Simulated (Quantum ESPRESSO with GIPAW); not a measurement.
## 133Cs and 81Br NMR of CsBr, calculated

Wanted: NMR shieldings for each site of CsBr.

Method: DFT, PBE, plane-wave PAW (pslibrary 1.0.0 recipes), scalar-relativistic, GIPAW; a patched development version of the program, in Quantum ESPRESSO with GIPAW 8.0dev (patched build).

### Step 1. The structure

The structure is cubic, space group Pm-3m (No. 221). The conventional cell has a = 4.286 Å, b = 4.286 Å, c = 4.286 Å, α = 90.00°, β = 90.00°, γ = 90.00°. Nearest to Cs lie 8 Br at 3.71 Å. Nearest to Br lie 8 Cs at 3.71 Å. Farther neighbours and most contacts between anions are not listed.

As a file:

```cif
data_structure
_symmetry_space_group_name_H-M 'P 1'
_symmetry_Int_Tables_number 1
_cell_length_a 4.2860
_cell_length_b 4.2860
_cell_length_c 4.2860
_cell_angle_alpha 90.000
_cell_angle_beta 90.000
_cell_angle_gamma 90.000
_cell_volume 78.73
loop_
_atom_site_label
_atom_site_type_symbol
_atom_site_fract_x
_atom_site_fract_y
_atom_site_fract_z
_atom_site_occupancy
Cs1 Cs 0.00000 0.00000 0.00000 1
Br2 Br 0.50000 0.50000 0.50000 1
```

The cell is an entry of the Crystallography Open Database; it need not be the form that is stable at ambient conditions.

A relaxation of the atoms beforehand (Quantum ESPRESSO with GIPAW) moved none by more than 0.003 Å.

### Step 2. Ground state

GIPAW is a response on top of the ground state, so the wavefunctions come first. Their errors pass straight into the induced current, hence the tight threshold. No empty states are asked for: the response is solved without them. The mesh has a spacing of 0.30 Å⁻¹ at most. The PAW files were made with ld1.x from the pslibrary 1.0.0 recipes, with GIPAW reconstruction switched on (the recipe of Cs slightly mended, as the packaged one fails to give a sound file).

File run_scf.py:

```python
from ase import Atoms
from ase.calculators.espresso import Espresso, EspressoProfile

atoms = Atoms(
    ['Cs', 'Br'],
    cell=[
        [4.28600000, 0.00000000, 0.00000000],
        [0.00000000, 4.28600000, 0.00000000],
        [0.00000000, 0.00000000, 4.28600000],
    ],
    scaled_positions=[
        [0.00000000, 0.00000000, 0.00000000],
        [0.50000000, 0.50000000, 0.50000000],
    ],
    pbc=True,
)
atoms.calc = Espresso(
    profile=EspressoProfile(command='mpirun -np 4 pw.x -nk 4', pseudo_dir='./'),
    pseudopotentials={
        'Cs': 'Cs.pbe-spnd-kjpaw_psl.1.0.0-gipaw.UPF',
        'Br': 'Br.pbe-dn-kjpaw_psl.1.0.0-gipaw.UPF',
    },
    input_data={
        'control': {'calculation': 'scf', 'prefix': 'x', 'outdir': './tmp/'},
        'system': {'ecutwfc': 65, 'ecutrho': 390, 'nbnd': 13},
        'electrons': {'conv_thr': 1.0e-10, 'mixing_beta': 0.7, 'electron_maxstep': 100},
    },
    kpts=(5, 5, 5),
    koffset=(1, 1, 1),
)
print('energy', atoms.get_potential_energy(), 'eV')
```

ASE writes espresso.pwi from it and starts pw.x, whose log goes to espresso.pwo.

File espresso.pwi:

```
&CONTROL
   calculation      = 'scf'
   outdir           = './tmp/'
   prefix           = 'x'
   pseudo_dir       = './'
/
&SYSTEM
   nbnd             = 13
   ecutwfc          = 65
   ecutrho          = 390
   ntyp             = 2
   nat              = 2
   ibrav            = 0
/
&ELECTRONS
   electron_maxstep = 100
   conv_thr         = 1e-10
   mixing_beta      = 0.7
/
&IONS
/
&CELL
/
&FCP
/
&RISM
/
ATOMIC_SPECIES
Cs 132.90545196 Cs.pbe-spnd-kjpaw_psl.1.0.0-gipaw.UPF
Br 79.904 Br.pbe-dn-kjpaw_psl.1.0.0-gipaw.UPF

K_POINTS automatic
5 5 5  1 1 1

CELL_PARAMETERS angstrom
4.28600000000000 0.00000000000000 0.00000000000000
0.00000000000000 4.28600000000000 0.00000000000000
0.00000000000000 0.00000000000000 4.28600000000000

ATOMIC_POSITIONS angstrom
Cs 0.0000000000 0.0000000000 0.0000000000  
Br 2.1430000000 2.1430000000 2.1430000000
```

The run is started by

```sh
$ python run_scf.py
```

What it wrote:

```text
Warning: card &CELL ignored
Warning: card &FCP ignored
Warning: card &RISM ignored
[...]
as large as its charge; the limit is 4.5
     Functions over the limit replaced by smooth ones with the moment of the charge, as mend_augmentation asks: 1
     This moves results (see INPUT_PW). Waves and levels in the save fit builds from 8.0dev_s219 on
     using ibrav=0 with symmetry is DISCOURAGED, use correct ibrav instead

     bravais-lattice index     =            0
     lattice parameter (alat)  =       8.0994  a.u.
     unit-cell volume          =     531.3163 (a.u.)^3
     number of atoms/cell      =            2
     number of atomic types    =            2
     number of electrons       =        26.00
     number of Kohn-Sham states=           13
     kinetic-energy cutoff     =      65.0000  Ry
     charge density cutoff     =     390.0000  Ry
     scf convergence threshold =      1.0E-10
     mixing beta               =       0.7000
     number of iterations used =            8  plain     mixing
     Exchange-correlation= SLA-PW-PBX-PBC
                           (   1   4   3   4   0   0   0)
[...]
Cs                9.00   132.90545     Cs( 1.00)
     Br               17.00    79.90400     Br( 1.00)

     48 Sym. Ops., with inversion, found
[...]
number of k points=    10
[...]
Dense  grid:    68999 G-vectors     FFT dimensions: (  54,  54,  54)

     Smooth grid:    37561 G-vectors     FFT dimensions: (  45,  45,  45)

     Initial potential from superposition of free atoms

     starting charge      25.9593, renormalised to      26.0000
     Starting wfcs are   14 randomized atomic wfcs

     Self-consistent Calculation

     iteration #  1     ecut=    65.00 Ry     beta= 0.70
     Davidson diagonalization with overlap
     ethr =  1.00E-02,  avg # of iterations =  1.3

     Threshold (ethr) on eigenvalues was too large:
     Diagonalizing with lowered threshold

     Davidson diagonalization with overlap
     ethr =  2.04E-04,  avg # of iterations =  2.1

     total energy              =    -866.87521475 Ry
     estimated scf accuracy    <       0.04461890 Ry

     iteration #  2     ecut=    65.00 Ry     beta= 0.70
     Davidson diagonalization with overlap
     ethr =  1.72E-04,  avg # of iterations =  3.0

     total energy              =    -866.88803207 Ry
     estimated scf accuracy    <       0.01127755 Ry

     iteration #  3     ecut=    65.00 Ry     beta= 0.70
[...]
total energy              =    -866.89051037 Ry
     estimated scf accuracy    <       0.00019203 Ry

[...]
total energy              =    -866.89057779 Ry
[...]
iteration #  8     ecut=    65.00 Ry     beta= 0.70
     Davidson diagonalization with overlap
     ethr =  2.68E-11,  avg # of iterations =  3.3

     total energy              =    -866.89057779 Ry
     estimated scf accuracy    <          4.2E-10 Ry

     iteration #  9     ecut=    65.00 Ry     beta= 0.70
     Davidson diagonalization with overlap
     ethr =  1.61E-12,  avg # of iterations =  3.3

     End of self-consistent calculation
     [one-electron energies left out]

!    total energy              =    -866.89057779 Ry
     total all-electron energy =    -20787.118910 Ry
     estimated scf accuracy    <          1.4E-11 Ry

     The total energy is the sum of the following terms:
     one-electron contribution =    -295.24396670 Ry
     hartree contribution      =     146.70532558 Ry
     xc contribution           =     -51.77980392 Ry
     ewald contribution        =    -159.91281874 Ry
     one-center paw contrib.   =    -506.65931401 Ry

     convergence has been achieved in   9 iterations
[...]
JOB DONE.
```

The job ended after 8.2 s (4 MPI ranks of Arm Neoverse V2, shared host; peak memory 0.55 GiB).

It converged in 9 cycles to an estimated accuracy of 1e-11 Ry, on 10 irreducible k-points.

### Step 3. Magnetic response

A uniform field breaks periodicity, so gipaw.x applies it as a wave of small q and takes the limit. It solves for the first-order states, builds the induced current and gets the field at each nucleus by Biot–Savart; the PAW spheres add what the smooth waves miss near the nuclei. pawproj makes the reconstruction use the PAW data sets' own projectors.

File nmr.in:

```
&inputgipaw
  job = 'nmr'
  prefix = 'x'
  tmp_dir = './tmp/'
  restart_mode = 'from_scratch'
  verbosity = 'low'
  q_gipaw = 0.01
  spline_ps = .true.
  conv_threshold = 1.0d-11
  use_nmr_macroscopic_shape = .false.
  pawproj(1) = .true.
  pawproj(2) = .true.
/
```

The run is started by

```sh
$ mpirun -np 4 gipaw.x -in nmr.in > nmr.out
```

What it wrote:

```text
[banner, memory and clock lines left out]
[a note of our patched build left out]

     Parallelizing q-star over 1 images

     IMPORTANT: XC functional enforced from input :
     Exchange-correlation= PBE
                           (   1   4   3   4   0   0   0)
     Any further DFT definition will be discarded
     Please, verify this is what you really want

     In Br.pbe-dn-kjpaw_psl.1.0.0-gipaw.UPF the largest augmentation function (projectors 1 and 2, L = 0) is 11.1 times
     as large as its charge; the limit is 4.5
     Functions over the limit replaced by smooth ones with the moment of the charge, as in the saved run: 1

[...]
projs nearly linearly dependent: l=0  n1,n2= 1, 2  s=  0.99599729
[...]
alpha_pv=    116.2918 eV

     spline_ps is .false., expect some extrapolation errors

     q-space interpolation up to    78.00 Rydberg

     GIPAW job: nmr
     NMR macroscopic correction: no
[...]
Computing the magnetic susceptibility     isolve=0    ethr=  0.1000E-10
     Starting from scratch
     k-point #    1 of    10      pool #  1    cpu time:       0.8
[...]
End of magnetic susceptibility calculation

     f-sum rule (1st term):
           -20.3520          0.0000          0.0000
             0.0000        -20.3520          0.0000
             0.0000          0.0000        -20.3520

     f-sum rule (2nd term):
             0.0954          0.0000          0.0000
             0.0000          0.0954          0.0000
             0.0000          0.0000          0.0954

     f-sum rule (should be   -20.2597):
           -20.2566          0.0000          0.0000
             0.0000        -20.2566          0.0000
             0.0000          0.0000        -20.2566

[... susceptibilities left out ...]
     Contributions to the NMR chemical shifts: -------------------------------

     Macroscopic shape contribution in ppm:                    0.00
             0.0000          0.0000          0.0000
             0.0000          0.0000          0.0000
             0.0000          0.0000          0.0000

     Core contribution in ppm:

     Atom  1  Cs  pos: (  0.000000  0.000000  0.000000)  core sigma:        5984.74
     Atom  2  Br  pos: (  0.500000  0.500000  0.500000)  core sigma:        2721.38

     Bare contribution in ppm:

     Atom  1  Cs  pos: (  0.000000  0.000000  0.000000)  bare sigma:          90.21
[...]
Atom  2  Br  pos: (  0.500000  0.500000  0.500000)  bare sigma:          95.26
[...]
Diamagnetic contribution in ppm:

     Atom  1  Cs  pos: (  0.000000  0.000000  0.000000)  dia sigma:         -22.72
[...]
Atom  2  Br  pos: (  0.500000  0.500000  0.500000)  dia sigma:         341.10
[...]
Paramagnetic contribution in ppm:

     Atom  1  Cs  pos: (  0.000000  0.000000  0.000000)  para sigma:       -3313.23
[...]
Atom  2  Br  pos: (  0.500000  0.500000  0.500000)  para sigma:        -254.91
[...]
Paramagnetic US occ-occ contribution in ppm:

     Atom  1  Cs  pos: (  0.000000  0.000000  0.000000)  para_oo sigma:          -1.30
[...]
Atom  2  Br  pos: (  0.500000  0.500000  0.500000)  para_oo sigma:           1.64
[...]
Paramagnetic US L_R Q_R contribution in ppm:

     Atom  1  Cs  pos: (  0.000000  0.000000  0.000000)  para_lq sigma:        2594.34
[...]
Atom  2  Br  pos: (  0.500000  0.500000  0.500000)  para_lq sigma:        -526.53
[...]
Total NMR chemical shifts in ppm: ---------------------------------------
     (adopting the Simpson convention for anisotropy and asymmetry)-----------

     Atom  1  Cs  pos: (  0.000000  0.000000  0.000000)  Total sigma:        5332.04
          5332.0427         -0.0000         -0.0000
             0.0000       5332.0427          0.0000
            -0.0000         -0.0000       5332.0427

     Cs      1    anisotropy:     -0.00    eta:    0.0000
[...]
Atom  2  Br  pos: (  0.500000  0.500000  0.500000)  Total sigma:        2377.95
          2377.9481          0.0000         -0.0000
            -0.0000       2377.9481          0.0000
            -0.0000         -0.0000       2377.9481

     Br      2    anisotropy:     -0.00    eta:    0.0000
[...]
```

The job ended after 63 s (4 MPI ranks; peak memory 0.39 GiB; 4.2 min of CPU time).

The f-sum rule is met to 0.0031 of 20.3 (0.02 %). Converged shieldings require that this miss be small, but a small miss does not prove them. This build smooths some augmentation functions of the files as it reads them, which, it says, moves results; by how much was not measured here.

From the symmetric part of each tensor, with principal values σ11 ≤ σ22 ≤ σ33: σ_iso is their mean, the span is σ33 − σ11 and the skew 3(σ_iso − σ22)/span. (gipaw.x prints an anisotropy in another convention.)

```csv
site,atom no.,atoms in cell,σ_iso (ppm),span (ppm),skew
Cs,1,1,5332,0,-
Br,2,1,2378,0,-
```

The macroscopic shape term is switched off. For a spherical sample the valence susceptibility of this run would add about 9 ppm to every site, a rough estimate, since the susceptibility converges slowly and lacks part of the PAW terms. Differences within the crystal don't depend on it, but shieldings of different compounds can't be compared to better than a few ppm without it.

Cs and Br sit on cubic site symmetry, where the tensor must be isotropic.

### Step 4. From shieldings to shifts

Covalently bonded atoms count as neighbours within 1.18 times the sum of their radii. Otherwise a cation's neighbours lie within 1.2 times its shortest bond (1.3 for large cations, each anion's radius taken off where they differ), and an anion's are the cations that count it.

```csv
site,atom no.,atoms in cell,surroundings,bonds (Å),σ_iso (ppm)
Cs,1,1,CsBr8,3.712,5332
Br,2,1,bound to Cs8,3.712,2378
```

### Step 5. Other settings and structures

Each row names what was changed: another mesh tests the sampling of the zone; another functional shows how far the paramagnetic term hangs on the exchange-correlation form; another cutoff tests the basis.

Changes of σ_iso (ppm) against the run above (PBE, cutoffs 65 and 390 Ry, mesh 5×5×5, 4.7 min). Times are CPU times of pw.x and gipaw.x together, on 4 MPI ranks of Arm Neoverse V2, shared host; on a shared host they are rough. A run is marked as doubtful where the f-sum miss passes 0.015 electrons, or that much for each three atoms in larger cells (with Tl, Pb, Hg, Bi or Sn a third of that, or a mesh spacing over 0.26 Å⁻¹), or where the susceptibility is unphysically large.

```csv
run,CPU time,f-sum miss,Cs,Br
mesh 6×6×6,4.8 min,6.0e-4,-3.4,-5.9
LDA,4.8 min,0.0041,-92.6,-107.6
cutoffs 45 and 290 Ry (coarse on purpose),2.4 min,0.014,+2.3,-60.6
mesh 3×3×3 (marked),2 min,0.081,+66.7,+81.0
Wu-Cohen,4.7 min,0.0036,-37.7,-43.4
```

The largest move is -107.6 ppm, on Br, from LDA.

### Step 6. What goes wrong with a poor setting

One more run, with a slip of the kind that is easily made.

File scf.in:

```
&control
  calculation = 'scf'
  prefix = 'x'
  outdir = './tmp/'
  pseudo_dir = './'
/
&system
  ibrav = 0
  nat = 2
  ntyp = 2
  ecutwfc = 65
  ecutrho = 390
  nbnd = 13
/
&electrons
  conv_thr = 1.0d-10
  mixing_beta = 0.7
  electron_maxstep = 100
/
ATOMIC_SPECIES
  Cs 132.905 Cs.pbe-spnd-kjpaw_psl.1.0.0-gipaw.UPF
  Br 79.904 Br.pbe-dn-kjpaw_psl.1.0.0-gipaw.UPF
CELL_PARAMETERS angstrom
  4.28600000 0.00000000 0.00000000
  0.00000000 4.28600000 0.00000000
  0.00000000 0.00000000 4.28600000
ATOMIC_POSITIONS crystal
  Cs 0.00000000 0.00000000 0.00000000
  Br 0.50000000 0.50000000 0.50000000
K_POINTS automatic
  5 5 5 1 1 1
```

The run is started by

```sh
$ mpirun -np 4 pw.x -nk 4 -in scf.in > scf.out
```

This SCF reached its threshold; then the response:

Changes to nmr.in since step 3:

```diff
@@ -8,3 +8,3 @@
   spline_ps = .true.
-  conv_threshold = 1.0d-11
+  conv_threshold = 0.01
   use_nmr_macroscopic_shape = .false.
```

The run is started by

```sh
$ mpirun -np 4 gipaw.x -in nmr.in > nmr.out
```

What it wrote:

```text
[banner, memory and clock lines left out]
[a note of our patched build left out]

     Parallelizing q-star over 1 images

     IMPORTANT: XC functional enforced from input :
     Exchange-correlation= PBE
                           (   1   4   3   4   0   0   0)
     Any further DFT definition will be discarded
     Please, verify this is what you really want

     In Br.pbe-dn-kjpaw_psl.1.0.0-gipaw.UPF the largest augmentation function (projectors 1 and 2, L = 0) is 11.1 times
     as large as its charge; the limit is 4.5
     Functions over the limit replaced by smooth ones with the moment of the charge, as in the saved run: 1

[...]
projs nearly linearly dependent: l=0  n1,n2= 1, 2  s=  0.99599729
[...]
alpha_pv=    116.2918 eV

     spline_ps is .false., expect some extrapolation errors

     q-space interpolation up to    78.00 Rydberg

     GIPAW job: nmr
     NMR macroscopic correction: no
[...]
Computing the magnetic susceptibility     isolve=0    ethr=  0.1000E-01
     Starting from scratch
[...]
Paramagnetic contribution in ppm:

     Atom  1  Cs  pos: (  0.000000  0.000000  0.000000)  para sigma:       -2985.55
[...]
Atom  2  Br  pos: (  0.500000  0.500000  0.500000)  para sigma:       13789.68
[...]
Paramagnetic US occ-occ contribution in ppm:

     Atom  1  Cs  pos: (  0.000000  0.000000  0.000000)  para_oo sigma:          -6.96
[...]
Atom  2  Br  pos: (  0.500000  0.500000  0.500000)  para_oo sigma:         184.51
[...]
Paramagnetic US L_R Q_R contribution in ppm:

     Atom  1  Cs  pos: (  0.000000  0.000000  0.000000)  para_lq sigma:        2342.37
[...]
Atom  2  Br  pos: (  0.500000  0.500000  0.500000)  para_lq sigma:       -1015.39
[...]
Total NMR chemical shifts in ppm: ---------------------------------------
     (adopting the Simpson convention for anisotropy and asymmetry)-----------

     Atom  1  Cs  pos: (  0.000000  0.000000  0.000000)  Total sigma:        5399.59
[...]
Cs      1    anisotropy:     -0.00    eta:    0.0000
[...]
Atom  2  Br  pos: (  0.500000  0.500000  0.500000)  Total sigma:       16195.97
[...]
Br      2    anisotropy:      0.00    eta:    0.0000
[...]
```

Wall time 25 s (4 MPI ranks); peak memory 0.39 GiB.

The run ends without an error, but the fault (a loose response threshold) moves σ_iso of Br by +13818.0 ppm (both without the shape term); the f-sum rule is missed by 0.27 electrons. Its numbers are not to be used. The first-order states are not solved.

### Step 7. What came out

| Quantity | Value |
| --- | --- |
| 133Cs shielding without shape term | 5332 ppm |
| 81Br shielding without shape term | 2378 ppm |

What this shows: 133Cs has one site (CsBr8), with isotropic shielding 5332 ppm (shape term left out). A shift needs a reference, δ = σ_ref − σ, fixed on measured compounds; for 133Cs of this kind at this level too few were at hand, or they scattered too widely about a line, so none is given. Going to mesh 6×6×6 changes no isotropic shielding by more than 6 ppm, a first measure of the error left in that respect. A higher cutoff was not carried through on these files. The cheaper run with cutoffs 45 and 290 Ry takes about 50 % of the time and is off by 2.3 ppm on Cs, and by 60.6 ppm at most. The largest change with the functional is 107.6 ppm in absolute shielding; part of that drops out once each functional has its own reference line. Spin-orbit coupling is missing, which matters for Cs. The scalar-relativistic files are used with non-relativistic response operators, which weighs most on the heavy atoms' own shieldings. This build of gipaw.x prints that it is not audited and that its numbers are no references by themselves. It also reports spline_ps as false although the input sets it; why was not traced.

[Banner, clock, file and message-heading lines were taken out of the pw.x and gipaw.x logs.]

[Logs are printed without paths, hosts, clocks, repeated set-up lines and the standing remarks that a program may print on its own settings, such as how far it seeks lower states.]

[Hosts, paths, dates, database ids (printed as entryN), source tags and the programs' standing remarks are cut or masked in the printed files.]

[Where no reference line passes its bar on scatter, no shift is given, so a measured shift of this compound may stand uncompared.]
